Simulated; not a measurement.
## Where V_F-H puts its levels in the gap of LiF (Fm-3m)

Aim: at which Fermi levels does V_F-H in LiF (Fm-3m) change its charge? The model is a cell of 54 host atoms with 1 F taken out and 1 H put in.

Program: an electronic-structure code. Level of theory: place-levels on PBEsol runs: charge-transition levels and formation energies with image-charge correction and potential alignment at the atomic sites; PAW set soft_1. Results are calculated unless marked as measured.

### Step 1. Starting point

The cell holds 54 atoms: 27 Li, 26 F and 1 H. Cell: a = 8.499 Å, b = 8.499 Å, c = 8.499 Å, α = 60.0°, β = 60.0°, γ = 60.0°. It derives from LiF (space group Fm-3m). Nearest the centre at fractional (0.500, 0.500, 0.500): H54 at 0.34 Å, Li28 at 2.00 Å, Li34 at 2.00 Å, Li32 at 2.00 Å, Li44 at 2.00 Å, Li46 at 2.00 Å, Li50 at 2.00 Å, F12 at 2.83 Å.

The host's dielectric constants go in as inputs: 2.09 for the electrons alone, 9.46 with the ions, from a response run on this crystal (DFPT, PBEsol) at that run's own cell.

The cell's shortest repeat is 8.5 Å.

### Step 2. What was run first

A transition level is the Fermi level at which two charge states cost the same, so each charge needs its own total energy, at its own relaxed structure.

Each atom starts 0.05 Å or so off its site in a random direction: a symmetric start keeps its symmetry, and would miss off-centre moves and Jahn–Teller distortions. Forces are taken at one point at (¼, ¼, ¼). The cell holds 1 electron fewer than the neutral one, with a uniform background that keeps it neutral on the whole. The electron count is odd, so at least one spin is unpaired; this run locks the moment at 1 μB.

The sampling was tested on the host first: at the k-points planned (1x1x1 shifted 0.25 0.25 0.25) its energy lies 0.006 eV an atom from the dense-mesh value, under the bound of 0.02 eV set for this test; that bounds the host's error, not the defect's.

One of the inputs; charge, spin and start change from state to state.

Input file qp1_M1.relax/input.yaml:

```yaml
crystal:
  lattice:
    - [0.0, 6.00988155, 6.00988155]
    - [6.00988155, 0.0, 6.00988155]
    - [6.00988155, 6.00988155, 0.0]
  atoms:
    - { symbol: Li, position: [0.0, 0.0, 0.0] }
    - { symbol: F, position: [0.16666667, 0.16666667, 0.16666667] }
[... 7 atom lines left out ...]
    - { symbol: F, position: [0.16666667, 0.5, 0.5] }
[... 1 atom line left out ...]
    - { symbol: F, position: [0.16666667, 0.5, 0.83333333] }
[... 3 atom lines left out ...]
    - { symbol: F, position: [0.16666667, 0.83333333, 0.5] }
    - { symbol: Li, position: [0.0, 0.66666667, 0.66666667] }
[... 4 atom lines left out ...]
    - { symbol: F, position: [0.5, 0.16666667, 0.5] }
[... 1 atom line left out ...]
    - { symbol: F, position: [0.5, 0.16666667, 0.83333333] }
[... 1 atom line left out ...]
    - { symbol: F, position: [0.5, 0.5, 0.16666667] }
[... 1 atom line left out ...]
    - { symbol: Li, position: [0.33333333, 0.33333333, 0.66666667] }
    - { symbol: F, position: [0.5, 0.5, 0.83333333] }
[... 1 atom line left out ...]
    - { symbol: F, position: [0.5, 0.83333333, 0.16666667] }
    - { symbol: Li, position: [0.33333333, 0.66666667, 0.33333333] }
    - { symbol: F, position: [0.5, 0.83333333, 0.5] }
    - { symbol: Li, position: [0.33333333, 0.66666667, 0.66666667] }
[... 4 atom lines left out ...]
    - { symbol: F, position: [0.83333333, 0.16666667, 0.5] }
[... 3 atom lines left out ...]
    - { symbol: F, position: [0.83333333, 0.5, 0.16666667] }
    - { symbol: Li, position: [0.66666667, 0.33333333, 0.33333333] }
    - { symbol: F, position: [0.83333333, 0.5, 0.5] }
    - { symbol: Li, position: [0.66666667, 0.33333333, 0.66666667] }
[... 3 atom lines left out ...]
    - { symbol: Li, position: [0.66666667, 0.66666667, 0.33333333] }
[... 3 atom lines left out ...]
    - { symbol: H, position: [0.527894, 0.472106, 0.527894] }
  host:
    repeats: [3, 3, 3]
    atoms:
      - { symbol: Li, position: [0.0, 0.0, 0.0] }
      - { symbol: F, position: [0.5, 0.5, 0.5] }
total_charge: 1
basis:
  ecutwfc: 420
  xc_grid: 2
hamiltonian:
  xc: pbesol
  pseudopotentials: { kind: paw, paw: { folder: soft_1 }, xc_functional: pbe }
kpoints:
  mp_grid: { grid: [1, 1, 1], shift: [0.25, 0.25, 0.25] }
magnetization:
  spin_polarized: true
  initial_magnetization: 1
  spin_locking: { lock_magnetization: hard }
scf:
  occupations: { method: fixed }
  max_iter: 100
output:
  forces: true
  charged_corrections:
    epsilon: 2.09
    static_epsilon: 9.46
    defect_position: [0.5, 0.5, 0.5]
relax:
  f_tol: 0.02
  max_steps: 80
  random_displacement: { amplitude: 0.05, seed: 2978 }
checkpoint:
  write: "../qp1_M1.relax.run"
  compress: false
  write_wavefunctions: true
  write_every: 100000
```

The run is started by

```bash
dft run input.yaml --threads 4 --pin off --max-ram 7536MiB --backend cpu --events-out ev --progress --plain --runs-dir out
```

The relaxed structure is kept and the sampling changed to a 2×2×2 shifted mesh.

The run of this state that the levels use, under PBEsol:

Input file qp1_M1.point/input.yaml:

```yaml
crystal:
  checkpoint: "../qp1_M1.relax.run"
  host: checkpoint
total_charge: 1
basis:
  ecutwfc: 420
  xc_grid: 2
hamiltonian:
  xc: pbesol
  pseudopotentials: { kind: paw, paw: { folder: soft_1 }, xc_functional: pbe }
kpoints:
  mp_grid: { grid: [2, 2, 2], shift: [0.5, 0.5, 0.5] }
magnetization:
  spin_polarized: true
  initial_magnetization: 1
  spin_locking: { lock_magnetization: hard }
scf:
  occupations: { method: fermi_dirac, width: 0.01 }
  max_iter: 100
output:
  forces: true
  eigenvalues: true
  charged_corrections:
    epsilon: 2.09
    static_epsilon: 9.46
    defect_position: [0.5, 0.5, 0.5]
  eigenstates: { localisation: true }
  populations: true
  efg: {}
  band_densities: [{ bands: [v1, v1] }, { bands: [c1, c1] }]
  write_density: true
  write_potential: true
  volumetric_format: npy
  elf: true
checkpoint:
  read: "../qp1_M1.relax.run"
  write: "../qp1_M1.point.run"
  compress: false
  write_wavefunctions: false
  write_every: 100000
```

Relaxations under PBEsol at one point at (¼, ¼, ¼); times on 4 threads of Arm Neoverse N1, shared host:

```tsv
charge	moment (μB)	occupations	outcome	steps	largest displacement against the far atoms (Å)	time
0	0	fixed	converged	4	0.33	24 s
0	2	fixed	converged	11	1.77	2 min
+1	1	fixed	converged	5	0.32	58 s
```

Single points under PBEsol at a 2×2×2 shifted mesh; times on 4 threads of Arm Neoverse N1, shared host:

```tsv
charge	moment (μB)	occupations	outcome	time
0	0	fermi-dirac	converged	43 s
0	2	fermi-dirac	converged	1.7 min
+1	1	fermi-dirac	converged	94 s
```

Distances (Å) from the ideal centre to the nearest atoms after relaxation with PBEsol:

```tsv
charge	moment (μB)	1.	2.	3.	4.	5.	6.
0	0	H 0.01	Li 2.00	Li 2.01	Li 2.01	Li 2.01	Li 2.02
0	2	H 1.91	Li 2.04	Li 2.05	Li 2.06	Li 2.06	Li 2.06
+1	1	H 0.02	Li 2.19	Li 2.20	Li 2.20	Li 2.21	Li 2.21
```

### Step 3. Levels against the band edges, PBEsol

A charged cell interacts with its images and the background, and its potential has another zero than the host's. place-levels removes the first by a point-charge model, screened by the static dielectric constant since the ions have relaxed around the charge, and the second by comparing potentials at atoms far from the defect.

The host is a run of the defect-free crystal in the same cutoffs, grids and k-points, so that basis and sampling errors cancel in part in the differences. The host is run in a cell of 2 atoms on a matching mesh. Its band edges are searched through the zone by a band path, so the gap is smaller than, or equal to, that on the mesh. Chemical potentials are energies per atom of F (F2 molecule) and H (H2 molecule), run with the same functional and cutoff.

Input file levels.point.yaml:

```yaml
host:
  run: host.point.run
states: [q0.point.run, q0_M2.point.run, qp1_M1.point.run]
geometry_from:
  q0.point.run: q0.relax.run
  q0_M2.point.run: q0_M2.relax.run
  qp1_M1.point.run: qp1_M1.relax.run
chemical_potentials:
  F:
    energy: -797.650638
    dataset: "<sha256 of the dataset>"
  H:
    energy: -15.609228
    dataset: "<sha256 of the dataset>"
epsilon: 2.09
static_epsilon: 9.46
vertical:
  - { from: qp1_M1.point.run, to: qp1_M1.point_neutral.run }
```

The run is started by

```bash
dft place-levels levels.point.yaml -- --threads 4 --pin off --max-ram 7536MiB
```

Numbers of over 12 decimals in the logs are rounded to 6 here.

What it wrote:

```text
[... repeated set-up lines and file paths are left out, and long positions are rounded to six places ...]
(+1/0) 1.892 eV above the valence edge, 7.165 eV under the conduction edge
formation energy of charge +1: +3.256 eV with the Fermi level at the valence edge
formation energy of charge 0: +5.148 eV with the Fermi level at the valence edge
vertical +1 to 0: no energy, since no alignment is typed
  the change from vertical[0].from (qp1_M1.point.run) to vertical[0].to (qp1_M1.point_neutral.run): by its potential at epsilon 2.09 it stands at 0.501 0.500 0.502, with an rms radius of about 0.9 Å (0.5 0.5 0.5 Å across the planes of the cell's vectors); [...]
  edges by pbesol, gap 9.057 eV; the host is sampled to repeats of 17.00 Å
  the defect's cells are sampled to repeats of 17.00 Å, like sampling
  charge +1: -26392.8534 eV with its correction of +0.160 eV, at epsilon 9.46, aligned at sites: -0.1306 eV, mean over 21 atomic sites at or beyond 4.25 Å from the defect at [0.5000, 0.5000, 0.5000], with +0.000000 for the charge's moments and without [...]
  charge 0: +0.000 eV for its dipole among its images, +0.000 omitted
  charge 0: states[1] (q0_M2.point.run) stands 5.608 eV higher, with a moment of 2.00 μB against 0.00
  of states[2] (qp1_M1.point.run): its alignment with the host at atomic sites is doubtful: the cell is too small to show whether the defect's potential has decayed: take a larger one
  of states[0] (q0.point.run): its alignment with the host at atomic sites is doubtful: the cell is too small to show whether the defect's potential has decayed: take a larger one
  of states[1] (q0_M2.point.run): its alignment with the host at atomic sites is doubtful: the cell is too small to show whether the defect's potential has decayed: take a larger one; [...]
```

It took 0.38 s on 4 threads of Arm Neoverse N1, shared host.

Levels between the charges placed, in eV above the valence top:

```tsv
	gap (eV)	(+1/0)
PBEsol	9.06	1.89
```

Corrections by state:

```tsv
charge	moment (μB)	image terms and alignment (eV)	band filling (eV)	ε used	over the lowest of its charge, as the program ranks them, band filling apart (eV)
+1	1.0	0.160	-	9.46	0.000
0	0.0	0.000	-	-	0.000
0	2.0	0.000	-	-	5.608
```

The charged structures listed were also run neutral, and place-levels reads from each pair, by the potential or the spins, how wide the charge is by which they differ; that can be the carrier of either run.

```tsv
charge	rms radius (Å)	spread where it is widest against the cell (Å)	wide from (Å)	reading
+1	0.9	0.53	1.20	narrow
```

The neutral runs of these pairs need not share the spin of the lowest neutral state, and very wide values only mean spread over the cell.

From the program's caveats on the states, each cut to its opening words:

- charge +1 (1 μB), 0, 0 (2 μB): its alignment with the host at atomic sites is doubtful: the cell is too small to show whether the defect's potential has decayed: take a larger one
- charge 0 (2 μB): its moments are held at its close (magnetization.spin_locking), by a field of 0.633 eV a Bohr magneton, and its energy and levels are of the state that this [...]

Chemical potentials of the elements' reference phases, run alike. Formation energy by charge state (elemental references; gap 9.06 eV):

```tsv
charge	at valence top (eV)	at conduction bottom (eV)	correction included (eV)
+1	3.26	12.31	0.16
0	5.15	5.15	0.00
```

Fermi level (eV), lowest formation energy (eV) and a bar from the least value:
```
     0.00       3.26 
     0.82       4.08 #############
     1.65       4.90 ##########################
     2.47       5.15 ##############################
     3.29       5.15 ##############################
     4.11       5.15 ##############################
     4.94       5.15 ##############################
     5.77       5.15 ##############################
     6.59       5.15 ##############################
     7.41       5.15 ##############################
     8.23       5.15 ##############################
     9.06       5.15 ##############################
```

### Step 4. The same at the relaxations' own k-points

The relaxations' own energies give the levels at their sampling, for comparison.

Input file levels.relax_mesh.yaml:

```yaml
host:
  run: host.relax.run
states: [q0.relax.run, q0_M2.relax.run, qp1_M1.relax.run]
chemical_potentials:
  F:
    energy: -797.650638
    dataset: "<sha256 of the dataset>"
  H:
    energy: -15.609228
    dataset: "<sha256 of the dataset>"
```

The run is started by

```bash
dft place-levels levels.relax_mesh.yaml -- --threads 4 --pin off --max-ram 7536MiB
```

What it wrote:

```text
(+1/0) 1.820 eV above the valence edge, 7.228 eV under the conduction edge
formation energy of charge +1: +3.238 eV with the Fermi level at the valence edge
formation energy of charge 0: +5.059 eV with the Fermi level at the valence edge
  edges by pbesol, gap 9.049 eV; the host is sampled to repeats of 8.50 Å
[... the lines on each state left out ...]
```

The job ended after 0.16 s (4 threads).

Levels between neighbouring charges, in eV above the valence top:

```tsv
	gap (eV)	(+1/0)
one point at (¼, ¼, ¼)	9.05	1.82
a 2×2×2 shifted mesh	9.06	1.89
```

Going from one point at (¼, ¼, ¼) to a 2×2×2 shifted mesh moves the levels that carry no band-filling term by up to 0.07 eV and formation energies against the elements by up to 0.09 eV.

### Step 5. Summary of results

```json
{"gap of the host": "9.06 eV (PBEsol)", "level (plus 1/0)": "1.89 eV above the valence top", "lowest of the charges placed, just above the valence top (0.02 eV)": "+1", "lowest of the charges placed, just below the conduction bottom (0.02 eV)": "0", "lowest formation energy at mid-gap of the charges run, elemental references": "5.15 eV"}
```

**Reading.** Of the charges placed (0 and +1), the lowest changes at 1.89 eV (+1/0) above the valence top, in a gap of 9.06 eV. Charges above +1 and below 0 were not placed, so these runs say nothing of levels that involve them. States placed: +1 at 1 μB; 0 at 0 μB and 2 μB. Other spin states or structures, where not listed, weren't placed. H is taken at its element; compounds, which aren't counted here, bound the chemical potentials and would shift these formation energies. Going from one point at (¼, ¼, ¼) to a 2×2×2 shifted mesh moves the levels that carry no band-filling term by up to 0.07 eV and formation energies against the elements by up to 0.09 eV. The program doubts the alignment of potentials for at least one state, a sign that the cell is small. What this leaves open: the images are only 8.5 Å apart; PBEsol makes the gap too small and tends to spread out bound carriers; where a gas molecule sets a chemical potential or the host's formation energy, its binding is uncorrected.

[Logs are printed without paths, hosts, clocks, repeated set-up lines and the standing remarks that a program may print on its own settings, such as how far it seeks lower states.]

[Hosts, paths, dates, database ids (printed as entryN), source tags and the programs' standing remarks are cut or masked in the printed files.]

[Where a table of states has a column of steps, it counts the stored structures, which are thinned; the runs took as many ionic steps or more.]

[A defect's name tells the site on which it was built; relaxed atoms can leave that site.]

[For some hosts the program warned that the k-mesh of the response run may be too coarse for force constants and the static dielectric constant; such warnings are not shown here.]
